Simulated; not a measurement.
# The hydrogen interstitial H_i (antibonding, by N) in GaN (P6_3mc) at charge 0

Wanted: the geometry of H_i (antibonding, by N) at charge 0 in GaN (P6_3mc), and the states that it brings. We take a cell of 72 host atoms with 1 H put in.

Method: plane-wave PAW DFT, r2SCAN; relaxation and single points of a defect supercell.

### 1. The structure

The cell holds 73 atoms: 36 Ga, 36 N and 1 H. Cell: a = 9.693 Å, b = 9.693 Å, c = 10.523 Å, α = 90.0°, β = 90.0°, γ = 120.0°. It derives from GaN (space group P6_3mc). Nearest the centre at fractional (0.614, 0.562, 0.405): H73 at 0.00 Å, N35 at 1.04 Å, Ga58 at 1.90 Å, Ga34 at 1.90 Å, Ga33 at 1.91 Å, N67 at 2.45 Å, N43 at 2.45 Å, N60 at 2.80 Å.

As a file:

```xyz
73
Lattice="9.6931 0.0000 0.0000 -4.8465 8.3944 0.0000 0.0000 0.0000 10.5232" Properties=species:S:1:pos:R:3 pbc="T T T"
Ga    1.6155    0.9327    2.6261
Ga    0.0000    1.8654    5.2569
N     1.6155    0.9327    4.6086
N     0.0000    1.8654    1.9778
Ga    1.6155    0.9327    7.8877
Ga    0.0000    1.8654   10.5185
N     1.6155    0.9327    9.8702
N     0.0000    1.8654    7.2394
Ga    0.0000    3.7309    2.6261
Ga   -1.6155    4.6636    5.2569
N     0.0000    3.7309    4.6086
N    -1.6155    4.6636    1.9778
Ga    0.0000    3.7309    7.8877
Ga   -1.6155    4.6636   10.5185
N     0.0000    3.7309    9.8702
N    -1.6155    4.6636    7.2394
Ga   -1.6155    6.5290    2.6261
Ga   -3.2310    7.4617    5.2569
N    -1.6155    6.5290    4.6086
N    -3.2310    7.4617    1.9778
Ga   -1.6155    6.5290    7.8877
Ga   -3.2310    7.4617   10.5185
N    -1.6155    6.5290    9.8702
N    -3.2310    7.4617    7.2394
Ga    4.8465    0.9327    2.6261
Ga    3.2310    1.8654    5.2569
N     4.8465    0.9327    4.6086
N     3.2310    1.8654    1.9778
Ga    4.8465    0.9327    7.8877
Ga    3.2310    1.8654   10.5185
N     4.8465    0.9327    9.8702
N     3.2310    1.8654    7.2394
Ga    3.2310    3.7309    2.6261
Ga    1.6155    4.6636    5.2569
N     3.2310    3.7309    4.6086
N     1.6155    4.6636    1.9778
Ga    3.2310    3.7309    7.8877
Ga    1.6155    4.6636   10.5185
N     3.2310    3.7309    9.8702
N     1.6155    4.6636    7.2394
Ga    1.6155    6.5290    2.6261
Ga    0.0000    7.4617    5.2569
N     1.6155    6.5290    4.6086
N     0.0000    7.4617    1.9778
Ga    1.6155    6.5290    7.8877
Ga    0.0000    7.4617   10.5185
N     1.6155    6.5290    9.8702
N     0.0000    7.4617    7.2394
Ga    8.0776    0.9327    2.6261
Ga    6.4620    1.8654    5.2569
N     8.0776    0.9327    4.6086
N     6.4620    1.8654    1.9778
Ga    8.0776    0.9327    7.8877
Ga    6.4620    1.8654   10.5185
N     8.0776    0.9327    9.8702
N     6.4620    1.8654    7.2394
Ga    6.4620    3.7309    2.6261
Ga    4.8465    4.6636    5.2569
N     6.4620    3.7309    4.6086
N     4.8465    4.6636    1.9778
Ga    6.4620    3.7309    7.8877
Ga    4.8465    4.6636   10.5185
N     6.4620    3.7309    9.8702
N     4.8465    4.6636    7.2394
Ga    4.8465    6.5290    2.6261
Ga    3.2310    7.4617    5.2569
N     4.8465    6.5290    4.6086
N     3.2310    7.4617    1.9778
Ga    4.8465    6.5290    7.8877
Ga    3.2310    7.4617   10.5185
N     4.8465    6.5290    9.8702
N     3.2310    7.4617    7.2394
H     3.2310    4.7167    4.2662
```

The host's dielectric constants go in as inputs: (5.83, 5.83, 6.02) for the electrons alone, (10.10, 10.10, 11.19) with the ions, computed on the host (DFPT, PBEsol, on the r2SCAN cell), and a cell off the functional's own equilibrium shifts the ionic part.

The relaxed host is scaled by +1.5 % along all axes; the dielectric constants are those of the unstrained host.

The cell's shortest repeat is 9.7 Å.

The run is spin-polarised, with the moment locked to 1 μB.

### 2. Relaxing the atoms, r2SCAN

Each atom starts 0.05 Å or so off its site in a random direction: a symmetric start keeps its symmetry, and would miss off-centre moves and Jahn–Teller distortions. Forces are taken at one point at (¼, ¼, ¼). The electron count is odd, so at least one spin is unpaired; this run locks the moment at 1 μB.

The input, q0_M1.relax/input.yaml:

```yaml
crystal:
  lattice:
    - [3.23102163, 0.0, 0.0]
    - [-1.61551082, 2.79814681, 0.0]
    - [0.0, 0.0, 5.26158909]
  atoms:
    - { symbol: Ga, position: [0.66666667, 0.33333333, 0.49910624] }
    - { symbol: Ga, position: [0.33333333, 0.66666667, 0.99910624] }
    - { symbol: "N", position: [0.66666667, 0.33333333, 0.87589376] }
    - { symbol: "N", position: [0.33333333, 0.66666667, 0.37589376] }
  supercell: [3, 3, 2]
  defects:
    - { interstitial: { symbol: H, position: [0.614274, 0.561881, 0.405413] } }
basis:
  ecutwfc: 500
  xc_grid: 2
hamiltonian:
  xc: r2scan
  pseudopotentials: { kind: paw, paw: { folder: soft_1 } }
kpoints:
  mp_grid: { grid: [1, 1, 1], shift: [0.25, 0.25, 0.25] }
magnetization:
  spin_polarized: true
  initial_magnetization: 1
  spin_locking: { lock_magnetization: hard }
scf:
  occupations: { method: fixed }
  max_iter: 60
output:
  forces: true
  charged_corrections: { epsilon: [5.83, 5.83, 6.02], static_epsilon: [10.1, 10.1, 11.19] }
relax:
  f_tol: 0.02
  max_steps: 80
  random_displacement: { amplitude: 0.05, seed: 8396 }
checkpoint:
  write: "../q0_M1.relax.run"
  compress: false
  write_wavefunctions: true
  write_every: 100000
```

Launch:

```bash
$ dft run input.yaml --threads 8 --pin off --max-ram 15073MiB --backend cpu --events-out ev --progress --plain --runs-dir out
```

Numbers of over 12 decimals in the logs are rounded to 6 here.

Output:

```text
[... repeated set-up lines and file paths are left out, and long positions are rounded to six places ...]
Warning: This run holds its total moment fixed (magnetization.spin_locking.lock_magnetization: hard) and mixes its density by anderson or broyden (scf.mixing.algorithm, typed or taken by auto). [...]
Engine: dft, aarch64-unknown-linux-gnu
Pseudopotentials: kind: paw
Pseudopotential: Ga, paw, valence charge 13, recommended cutoff 500 eV (meta_gga), soft_1/Ga.paw
Pseudopotential: N, paw, valence charge 5, recommended cutoff 500 eV (meta_gga), soft_1/N.paw
Pseudopotential: H, paw, valence charge 1, recommended cutoff 500 eV (meta_gga), soft_1/H.paw
Functional definition: r2SCAN
  parameter k0 = 0.174
  parameter k1 = 0.065
  parameter a1 = 4.9479
  exchange = r2scan_x(k0 = k0, k1 = k1, a1 = a1)
  correlation = r2scan_c
Crystal: 73 atoms, lattice volume = 856.248 Å³
Basis set: ecut = 500 eV, 21801 PW (Γ), exchange–correlation on 144×144×160 points (8 copies of the dense FFT grid, shifted against one another)
Bands: 398, of which v1, the nominal top of the filled ones, is band 325 counted from 1 (324 counted from 0)
Symmetry: 1 space group operations
k-points: 1
Non-local potential: Ga, projectors of the file, l = 0: 2, l = 1: 2, l = 2: 3, l = 3: 1
Non-local potential: N, projectors of the file, l = 0: 2, l = 1: 2, l = 2: 1
Non-local potential: H, projectors of the file, l = 0: 2, l = 1: 1
PAW form: soft (Blöchl's): semilocal exchange-correlation on the pseudo side does not see the compensation charge
PAW frozen core: Ga, regenerated for the run's functional (the file was generated under x = pbe(κ = 0.804, μ = 0.219515), c = pbe(β = 0.066725))
PAW frozen core: N, regenerated for the run's functional (the file was generated under x = pbe(κ = 0.804, μ = 0.219515), c = pbe(β = 0.066725))
PAW one-centre angular grid: Ga, 590 points (default); XC on 160 Gauss nodes
PAW one-centre angular grid: N, 302 points (default); XC on 160 Gauss nodes
PAW one-centre angular grid: H, 302 points (default); XC on 160 Gauss nodes
Initial density: superposition of atomic densities (chi_scale 0.1, normalization cell, long waves kept (reshape's long-wave potential 0.04 eV rms))
Starting moments: Σ|m| = 1 μB on 73 of 73 sites
Initial wavefunctions: pseudopotential atomic-orbital guess
Functional: x = r2scan, c = r2scan; τ floored in thin density (d = 2e-4 eV/Å³)
SCF iter   1: F=—  HF=-150377.337651 eV  |F-HF|=—  |Δ(HF+E_count)|=         —  Δρ=5.62e-2 (↑5.45e-2 ↓5.62e-2)  dr2=8.47e1  dr2_τ=2.30e0  dr2_m=2.15e-2  M=1.000 μB ∫|m|=1.035 μB  β_m=1.20  ethr=3.10e-3  ⟨swp⟩=4.0  Hψ=2064  notcnv=0  defer=140
preconditioner: auto → Resta (q_TF=auto, 2.605 Å⁻¹)  ε∞=4.4  [insulator: Δε(μ)=0.762 eV  Ē_g=17.646 eV  n_scr=242 (ndim 8)  ℏωp=32.3 eV  f_vac=0.000  ε∞_Penn≈4.4]
spin=Collinear: Resta preconditioning applied to the charge; magnetization (m = ρ↑ − ρ↓) channel mixes plain (no charge-response kernel on spin).
SCF iter   2: F=—  HF=-150363.430980 eV  |F-HF|=—  |Δ(HF+E_count)|=    1.39e1  Δρ=3.56e-2 (↑3.56e-2 ↓3.51e-2)  dr2=2.99e1  dr2_τ=1.27e-1  dr2_m=2.65e-3  M=1.000 μB ∫|m|=1.085 μB  β_m=1.20  ethr=3.10e-3  ⟨swp⟩=2.0  Hψ=1310  notcnv=0  defer=138  κ⁻¹=1.0e0(r=1)
SCF iter   3: F=—  HF=-150361.104841 eV  |F-HF|=—  |Δ(HF+E_count)|=    2.33e0  Δρ=1.67e-2 (↑1.63e-2 ↓1.67e-2)  dr2=5.07e0  dr2_τ=3.01e-2  dr2_m=2.57e-3  M=1.000 μB ∫|m|=1.132 μB  β_m=1.20  ethr=3.10e-3  ⟨swp⟩=2.5  Hψ=1104  notcnv=0  defer=140  κ⁻¹=7.5e-2(r=2)
SCF iter   4: F=—  HF=-150360.984216 eV  |F-HF|=—  |Δ(HF+E_count)|=   1.21e-1  Δρ=9.01e-3 (↑9.01e-3 ↓8.83e-3)  dr2=1.56e0  dr2_τ=1.43e-2  dr2_m=4.70e-4  M=1.000 μB ∫|m|=1.139 μB  β_m=1.20  ethr=7.81e-4  ⟨swp⟩=2.0  Hψ=1305  notcnv=0  defer=143  κ⁻¹=1.1e-2(r=3)
SCF iter   5: F=—  HF=-150360.889785 eV  |F-HF|=—  |Δ(HF+E_count)|=   9.44e-2  Δρ=2.47e-3 (↑2.47e-3 ↓2.01e-3)  dr2=9.50e-2  dr2_τ=6.90e-4  dr2_m=2.24e-3  M=1.000 μB ∫|m|=1.140 μB  β_m=1.20  ethr=2.41e-4  ⟨swp⟩=2.5  Hψ=1313  notcnv=0  defer=143  κ⁻¹=3.9e-4(r=4)
SCF iter   6: F=—  HF=-150360.931427 eV  |F-HF|=—  |Δ(HF+E_count)|=   4.16e-2  Δρ=1.77e-3 (↑1.56e-3 ↓1.77e-3)  dr2=4.94e-2  dr2_τ=2.71e-4  dr2_m=2.66e-4  M=1.000 μB ∫|m|=1.137 μB  β_m=1.20  ethr=1.46e-5  ⟨swp⟩=3.5  Hψ=1425  notcnv=0  defer=143  κ⁻¹=2.5e-4(r=5)
SCF iter   7: F=—  HF=-150360.954043 eV  |F-HF|=—  |Δ(HF+E_count)|=   2.26e-2  Δρ=9.34e-4 (↑9.34e-4 ↓7.82e-4)  dr2=1.34e-2  dr2_τ=8.18e-5  dr2_m=3.17e-4  M=1.000 μB ∫|m|=1.135 μB  β_m=1.20  ethr=7.61e-6  ⟨swp⟩=3.5  Hψ=1533  notcnv=0  defer=143  κ⁻¹=1.8e-4(r=6)
SCF iter   8: F=—  HF=-150360.960529 eV  |F-HF|=—  |Δ(HF+E_count)|=   6.49e-3  Δρ=4.04e-4 (↑4.04e-4 ↓3.65e-4)  dr2=3.94e-3  dr2_τ=1.94e-5  dr2_m=8.33e-5  M=1.000 μB ∫|m|=1.138 μB  β_m=1.20  ethr=2.07e-6  ⟨swp⟩=2.5  Hψ=1527  notcnv=0  defer=143  κ⁻¹=1.7e-5(r=7)
SCF iter   9: F=—  HF=-150360.960937 eV  |F-HF|=—  |Δ(HF+E_count)|=   4.08e-4  Δρ=1.20e-4 (↑1.13e-4 ↓1.20e-4)  dr2=3.04e-4  dr2_τ=7.57e-6  dr2_m=1.18e-5  M=1.000 μB ∫|m|=1.138 μB  β_m=1.20  ethr=6.08e-7  ⟨swp⟩=3.0  Hψ=1382  notcnv=0  defer=143  κ⁻¹=5.3e-6(r=8)
SCF iter  10: F=—  HF=-150360.961036 eV  |F-HF|=—  |Δ(HF+E_count)|=   9.92e-5  Δρ=7.23e-5 (↑7.23e-5 ↓7.17e-5)  dr2=6.37e-5  dr2_τ=8.28e-7  dr2_m=4.63e-7  M=1.000 μB ∫|m|=1.138 μB  β_m=1.20  ethr=4.69e-8  ⟨swp⟩=2.5  Hψ=1304  notcnv=0  defer=143  κ⁻¹=2.6e-6(r=8)
SCF iter  11: F=—  HF=-150360.961215 eV  |F-HF|=—  |Δ(HF+E_count)|=   1.79e-4  Δρ=4.42e-5 (↑4.33e-5 ↓4.42e-5)  dr2=2.45e-5  dr2_τ=2.81e-7  dr2_m=1.34e-7  M=1.000 μB ∫|m|=1.137 μB  β_m=1.20  ethr=9.82e-9  ⟨swp⟩=2.0  Hψ=1305  notcnv=0  defer=143  κ⁻¹=3.4e-6(r=8)
SCF iter  12: F=-150360.961310 eV  HF=-150360.961301 eV  |F-HF|=8.70e-6  |Δ(HF+E_count)|=   8.64e-5  Δρ=2.11e-5 (↑2.10e-5 ↓2.11e-5)  dr2=7.44e-6  dr2_τ=6.07e-8  dr2_m=4.02e-8  M=1.000 μB ∫|m|=1.137 μB  ethr=1.54e-9  ⟨swp⟩=4.0  Hψ=2212  notcnv=0
SCF 1 converged in 12 iterations: F = -150360.961310 eV  dr2 = 7.44e-6
  greatest PAW one-centre occupation: 0.995 electrons in one spin orbital (limit 2), on the Ga atom at site 32 (counted from 0), in its partial waves of l = 2
relax step   1: F+E_penalty+E_count = -150360.96130991 eV  Δ(F+E_penalty+E_count) = +0.000e0 eV  max|allowed force component| = 2.944e0 eV/Å  Δτ_max = 0.0000 Å  (12 SCF iters, dr2 threshold 1.00e-5 eV, accepted)
[... the SCF cycles and remarks between the steps are left out from here to the last step ...]
relax step   2: F+E_penalty+E_count = -150362.71141076 eV  Δ(F+E_penalty+E_count) = -1.750e0 eV  max|allowed force component| = 1.289e0 eV/Å  Δτ_max = 0.1125 Å  (9 SCF iters, dr2 threshold 1.00e-4 eV, accepted)
[...]
relax step  13: F+E_penalty+E_count = -150363.70408816 eV  Δ(F+E_penalty+E_count) = +1.613e-3 eV  max|allowed force component| = 1.603e-1 eV/Å  Δτ_max = 0.0477 Å  (9 SCF iters, dr2 threshold 6.13e-7 eV, rejected (line search))
SCF iter   1: F=—  HF=-150363.703527 eV  |F-HF|=—  |Δ(HF+E_count)|=         —  Δρ=8.02e-4 (↑7.78e-4 ↓8.02e-4)  dr2=7.04e-3  dr2_τ=4.79e-3  dr2_m=2.20e-5  M=1.000 μB ∫|m|=1.165 μB  β_m=1.20  ethr=1.04e-5  ⟨swp⟩=5.0  Hψ=1801  notcnv=0  defer=143
SCF iter   2: F=—  HF=-150363.709820 eV  |F-HF|=—  |Δ(HF+E_count)|=   6.29e-3  Δρ=5.70e-4 (↑5.70e-4 ↓5.64e-4)  dr2=3.51e-3  dr2_τ=1.64e-5  dr2_m=5.67e-7  M=1.000 μB ∫|m|=1.166 μB  β_m=1.20  ethr=1.09e-6  ⟨swp⟩=2.0  Hψ=1521  notcnv=0  defer=143  κ⁻¹=1.0e0(r=1)
SCF iter   3: F=—  HF=-150363.709646 eV  |F-HF|=—  |Δ(HF+E_count)|=   1.74e-4  Δρ=3.00e-4 (↑2.93e-4 ↓3.00e-4)  dr2=1.04e-3  dr2_τ=6.99e-6  dr2_m=4.48e-7  M=1.000 μB ∫|m|=1.166 μB  β_m=1.20  ethr=5.41e-7  ⟨swp⟩=2.0  Hψ=985  notcnv=0  defer=137  κ⁻¹=1.2e-1(r=2)
SCF iter   4: F=—  HF=-150363.709772 eV  |F-HF|=—  |Δ(HF+E_count)|=   1.26e-4  Δρ=5.63e-5 (↑5.44e-5 ↓5.63e-5)  dr2=9.81e-5  dr2_τ=5.20e-7  dr2_m=2.41e-7  M=1.000 μB ∫|m|=1.166 μB  β_m=1.20  ethr=1.60e-7  ⟨swp⟩=2.0  Hψ=1306  notcnv=0  defer=137  κ⁻¹=3.5e-3(r=3)
SCF iter   5: F=—  HF=-150363.710326 eV  |F-HF|=—  |Δ(HF+E_count)|=   5.54e-4  Δρ=3.67e-5 (↑3.67e-5 ↓3.34e-5)  dr2=3.77e-5  dr2_τ=1.37e-7  dr2_m=1.58e-7  M=1.000 μB ∫|m|=1.166 μB  β_m=1.20  ethr=1.51e-8  ⟨swp⟩=2.0  Hψ=1308  notcnv=0  defer=137  κ⁻¹=1.5e-3(r=4)
SCF iter   6: F=—  HF=-150363.710333 eV  |F-HF|=—  |Δ(HF+E_count)|=   6.89e-6  Δρ=1.64e-5 (↑1.37e-5 ↓1.64e-5)  dr2=6.86e-6  dr2_τ=4.00e-8  dr2_m=8.86e-8  M=1.000 μB ∫|m|=1.166 μB  β_m=1.20  ethr=5.80e-9  ⟨swp⟩=2.0  Hψ=1308  notcnv=0  defer=137  κ⁻¹=5.3e-4(r=5)
SCF iter   7: F=—  HF=-150363.710332 eV  |F-HF|=—  |Δ(HF+E_count)|=   9.37e-7  Δρ=4.89e-6 (↑4.18e-6 ↓4.89e-6)  dr2=4.47e-7  dr2_τ=3.61e-9  dr2_m=1.58e-8  M=1.000 μB ∫|m|=1.166 μB  β_m=1.20  ethr=1.06e-9  ⟨swp⟩=2.0  Hψ=1308  notcnv=0  defer=137  κ⁻¹=1.1e-4(r=6)
SCF iter   8: F=—  HF=-150363.710333 eV  |F-HF|=—  |Δ(HF+E_count)|=   6.23e-7  Δρ=3.44e-6 (↑3.44e-6 ↓3.33e-6)  dr2=2.08e-7  dr2_τ=1.68e-9  dr2_m=3.58e-10  M=1.000 μB ∫|m|=1.166 μB  β_m=1.20  ethr=1.54e-11  ⟨swp⟩=4.0  Hψ=2292  notcnv=0  κ⁻¹=5.2e-6(r=7)
SCF iter   9: F=-150363.710334 eV  HF=-150363.710334 eV  |F-HF|=2.83e-8  |Δ(HF+E_count)|=   7.62e-7  Δρ=1.26e-6 (↑1.26e-6 ↓1.25e-6)  dr2=3.77e-8  dr2_τ=3.06e-10  dr2_m=5.89e-10  M=1.000 μB ∫|m|=1.166 μB  ethr=1.54e-11  ⟨swp⟩=4.0  Hψ=2317  notcnv=0
SCF 14 converged in 9 iterations: F = -150363.710334 eV  dr2 = 3.77e-8
relax step  14: F+E_penalty+E_count = -150363.71033381 eV  Δ(F+E_penalty+E_count) = -4.632e-3 eV  max|allowed force component| = 9.830e-3 eV/Å  Δτ_max = 0.0232 Å  (9 SCF iters, accepted)
NSCF: frozen V_eff on 1 k-points
the band table was solved once a step of the walk had ended and its energy, with any forces and stress, was formed, with the checks that follow a solve (2948 applications of the Hamiltonian). They found nothing against the state; [...]
iter 1 solved again at ethr=5.80e-12 eV; its pass at ethr=3.10e-3 eV (dr2=3.76e-8 eV) is discarded
SCF iter   1: F=—  HF=-150363.710334 eV  |F-HF|=—  |Δ(HF+E_count)|=         —  Δρ=1.26e-6 (↑1.26e-6 ↓1.25e-6)  dr2=3.76e-8  dr2_τ=3.06e-10  dr2_m=5.89e-10  M=1.000 μB ∫|m|=1.166 μB  β_m=1.20  ethr=5.80e-12  ⟨swp⟩=1.0  Hψ=2210  notcnv=0
SCF iter   2: F=-150363.710334 eV  HF=-150363.710334 eV  |F-HF|=1.69e-8  |Δ(HF+E_count)|=   1.64e-8  Δρ=9.45e-7 (↑9.45e-7 ↓9.30e-7)  dr2=2.23e-8  dr2_τ=1.51e-10  dr2_m=1.90e-11  M=1.000 μB ∫|m|=1.166 μB  ethr=5.80e-12  ⟨swp⟩=3.0  Hψ=1735  notcnv=0
SCF 15 converged in 2 iterations: F = -150363.710334 eV  dr2 = 2.23e-8
NSCF: frozen V_eff on 1 k-points
the band table was solved once a step of the walk had ended and its energy, with any forces and stress, was formed, with the checks that follow a solve (2229 applications of the Hamiltonian). They found nothing against the state; [...]
SCF converged after 2 iterations
Stability not checked: this state was not tested for a lower state beside it, because the mixer in use, unlike msr1, does not test its closes by its own steps (another_mixer; see scf.mixing.algorithm and scf.lower_state_search)
Magnetization: 1.0000 μB (325.0000 up, 324.0000 down)
Absolute magnetization: 1.1472 μB (∫|ρ↑−ρ↓|, with the PAW one-centre terms)
Spin contamination: 0.0044 ħ² per cell (⟨S²⟩ above its minimum at these occupations)
Per-site moments (μB) at R_I (Å): [(-0.000255818, 0.813041), (-0.000553989, 0.810010), (0.066874, 0.805115), [... 70 left out ...]
Free energy (F): -150363.710334 eV
Harris-Foulkes:  -150363.710334 eV  (|F-HF|=1.69e-8)
Internal energy: -150363.710334 eV  (E = F + TS)
E sigma→0 (E₀):  -150363.710334 eV
Fermi energy:    11.224392 (↑ 11.224392, ↓ 8.522465) eV
--- Per-component energies (eV) ---
  E_band       = -916.996569
  E_kinetic    = 8615.060610
  E_local      = -52262.160063  (includes V_loc(G=0)·N_el)
  E_nonlocal   = -1914.794405
  E_hartree    = 32830.676272
  E_xc         = -4160.536920
  E_vxc        = -5027.485394  (∫ρ·V_xc dr)
  E_paw        = -77082.451184  (= ΣΔE_a)
  E_vpaw       = -16263.987494  (= ΣTr[D̂ρ^β])
  E_aug_tail   = 0.000403  (compensation charges beyond the density's cutoff)
  E_vtau       = 275.017452  (kinetic-family band-sum trace: ∫τ·v_τ [+ j·A + Jᵃ·Aᵃ] dr)
  E_ewald      = -56364.930362
  E_core_change = -24.574685  (= ΣΔE_core)
  E_smearing   = -0.000000  (= −TS)
  E_closure    = 0.000000  (closes the sum)
  Σ components = -150363.710334   (vs F -150363.710334, Δ=0.00e0)
--- Forces (eV/Å), atoms counted from 1 ---
  atom   1  Ga     0.00360142     0.00049162    -0.00160187
  atom   2  Ga    -0.00422596    -0.00448127    -0.00311163
  [... 30 atoms left out ...]
  atom  33  Ga    -0.00032235     0.00299661     0.00158167
  atom  34  Ga     0.00054724    -0.00066985    -0.00418922
  atom  35  N     -0.00120938     0.00968993     0.00168308
  atom  36  N     -0.00055834    -0.00134509    -0.00126912
  [... 6 atoms left out ...]
  atom  43  N      0.00161323    -0.00009597     0.00107652
  [... 14 atoms left out ...]
  atom  58  Ga    -0.00073405    -0.00051583    -0.00385051
  [... 1 atom left out ...]
  atom  60  N      0.00053104    -0.00168430    -0.00155851
  [... 5 atoms left out ...]
  atom  66  Ga    -0.00017908    -0.00320550    -0.00176726
  atom  67  N     -0.00084988     0.00043069     0.00116773
  [... 5 atoms left out ...]
  atom  73  H      0.00154459    -0.00802401    -0.00728917
  max |Σ_I F_I| component: 7.65e-3 eV/Å
--- Band table (eV) ---
  k-point 0 ↑: bands = ["-8.2523", "-7.4060", "-7.2514", "-7.2062", [... 390 left out ...] "17.7624", "17.9415", "18.0201", "18.1864"]
  k-point 0 ↓: bands = ["-8.1826", "-7.3950", "-7.2438", "-7.1909", [... 390 left out ...] "17.8016", "17.9652", "18.0477", "18.2173"]
--- Relaxed structure (14 steps of the walk, 12 accepted, 0 SCFs on fresh bases) ---
  F+E_penalty+E_count = -150363.71033381 eV   max|allowed force component| = 9.830e-3 eV/Å
  atoms:
    - { symbol: Ga, position: [0.221707, 0.108963, 0.250959] }
    - { symbol: Ga, position: [0.111062, 0.219712, 0.500355] }
    [... 30 atoms left out ...]
    - { symbol: Ga, position: [0.555363, 0.442840, 0.236581] }
    - { symbol: Ga, position: [0.438711, 0.558145, 0.502314] }
    - { symbol: N, position: [0.591221, 0.515292, 0.413515] }
    - { symbol: N, position: [0.442046, 0.554803, 0.183978] }
    [... 6 atoms left out ...]
    - { symbol: N, position: [0.554244, 0.781303, 0.438984] }
    [... 14 atoms left out ...]
    - { symbol: Ga, position: [0.785825, 0.557897, 0.502293] }
    [... 1 atom left out ...]
    - { symbol: N, position: [0.780601, 0.555068, 0.184007] }
    [... 5 atoms left out ...]
    - { symbol: Ga, position: [0.778578, 0.890154, 0.500455] }
    - { symbol: N, position: [0.894163, 0.781387, 0.439197] }
    [... 5 atoms left out ...]
    - { symbol: H, position: [0.647618, 0.630197, 0.379331] }
```

Elapsed: 10 min, on 8 threads of Arm Neoverse V1, shared host; peak memory 5.2 GiB; 79 min of CPU time.

The steps of the relaxation:

| step | energy less that of the first step (eV) | largest force component (eV/Å) |
| --- | --- | --- |
| 1 | 0.0000 | 2.9437 |
| 2 | -1.7501 | 1.2891 |
| 3 | -2.4159 | 0.5405 |
| 4 | -2.4432 | 0.1144 |
| 5 | -2.4487 | 0.0891 |
| 6 | -2.4575 | 0.1291 |
| 7 | -2.4955 | 0.9028 |
| 8 | -2.5791 | 1.1438 |
| 9 | -2.6072 | 0.7409 |
| 10 | -2.5141 | 0.9598 |
| 11 | -2.6982 | 1.3458 |
| 12 | -2.7444 | 0.0991 |
| 13 | -2.7428 | 0.1603 |
| 14 | -2.7490 | 0.0098 |

Relaxation steps 10, 13 were tried and not accepted.

The atoms that moved most (Å, from the sites as typed, ahead of the random displacement, the mean shift of all atoms taken out):

| atom | dx | dy | dz | length |
| --- | --- | --- | --- | --- |
| N35 | 0.000 | 0.600 | -0.256 | 0.652 |
| H73 | -0.010 | 0.578 | -0.273 | 0.640 |
| Ga33 | 0.004 | -0.009 | -0.135 | 0.135 |
| N32 | 0.001 | -0.078 | 0.101 | 0.128 |
| Ga26 | -0.002 | -0.064 | 0.080 | 0.103 |
| Ga34 | -0.070 | 0.027 | 0.031 | 0.081 |
| Ga58 | 0.065 | 0.025 | 0.030 | 0.076 |
| Ga29 | 0.016 | -0.042 | 0.037 | 0.058 |

The largest force component ends at 0.0098 eV/Å, within the tolerance of 0.02 eV/Å. The energy fell by 2.75 eV, counted from the randomly displaced start.

Neighbours of H73 at the end:

| atom | distance (Å) |
| --- | --- |
| N35 | 1.030 |
| N43 | 2.164 |
| Ga33 | 2.175 |
| N67 | 2.180 |
| Ga34 | 2.202 |
| Ga58 | 2.213 |
| Ga41 | 2.456 |
| Ga65 | 2.473 |
| Ga66 | 2.527 |

[end of part 1 of 2]

[Logs are printed without paths, hosts, clocks, repeated set-up lines and the standing remarks that a program may print on its own settings, such as how far it seeks lower states.]

[Hosts, paths, dates, database ids (printed as entryN), source tags and the programs' standing remarks are cut or masked in the printed files.]

[A defect's name tells the site on which it was built; relaxed atoms can leave that site.]

[For some hosts the program warned that the k-mesh of the response run may be too coarse for force constants and the static dielectric constant; such warnings are not shown here.]
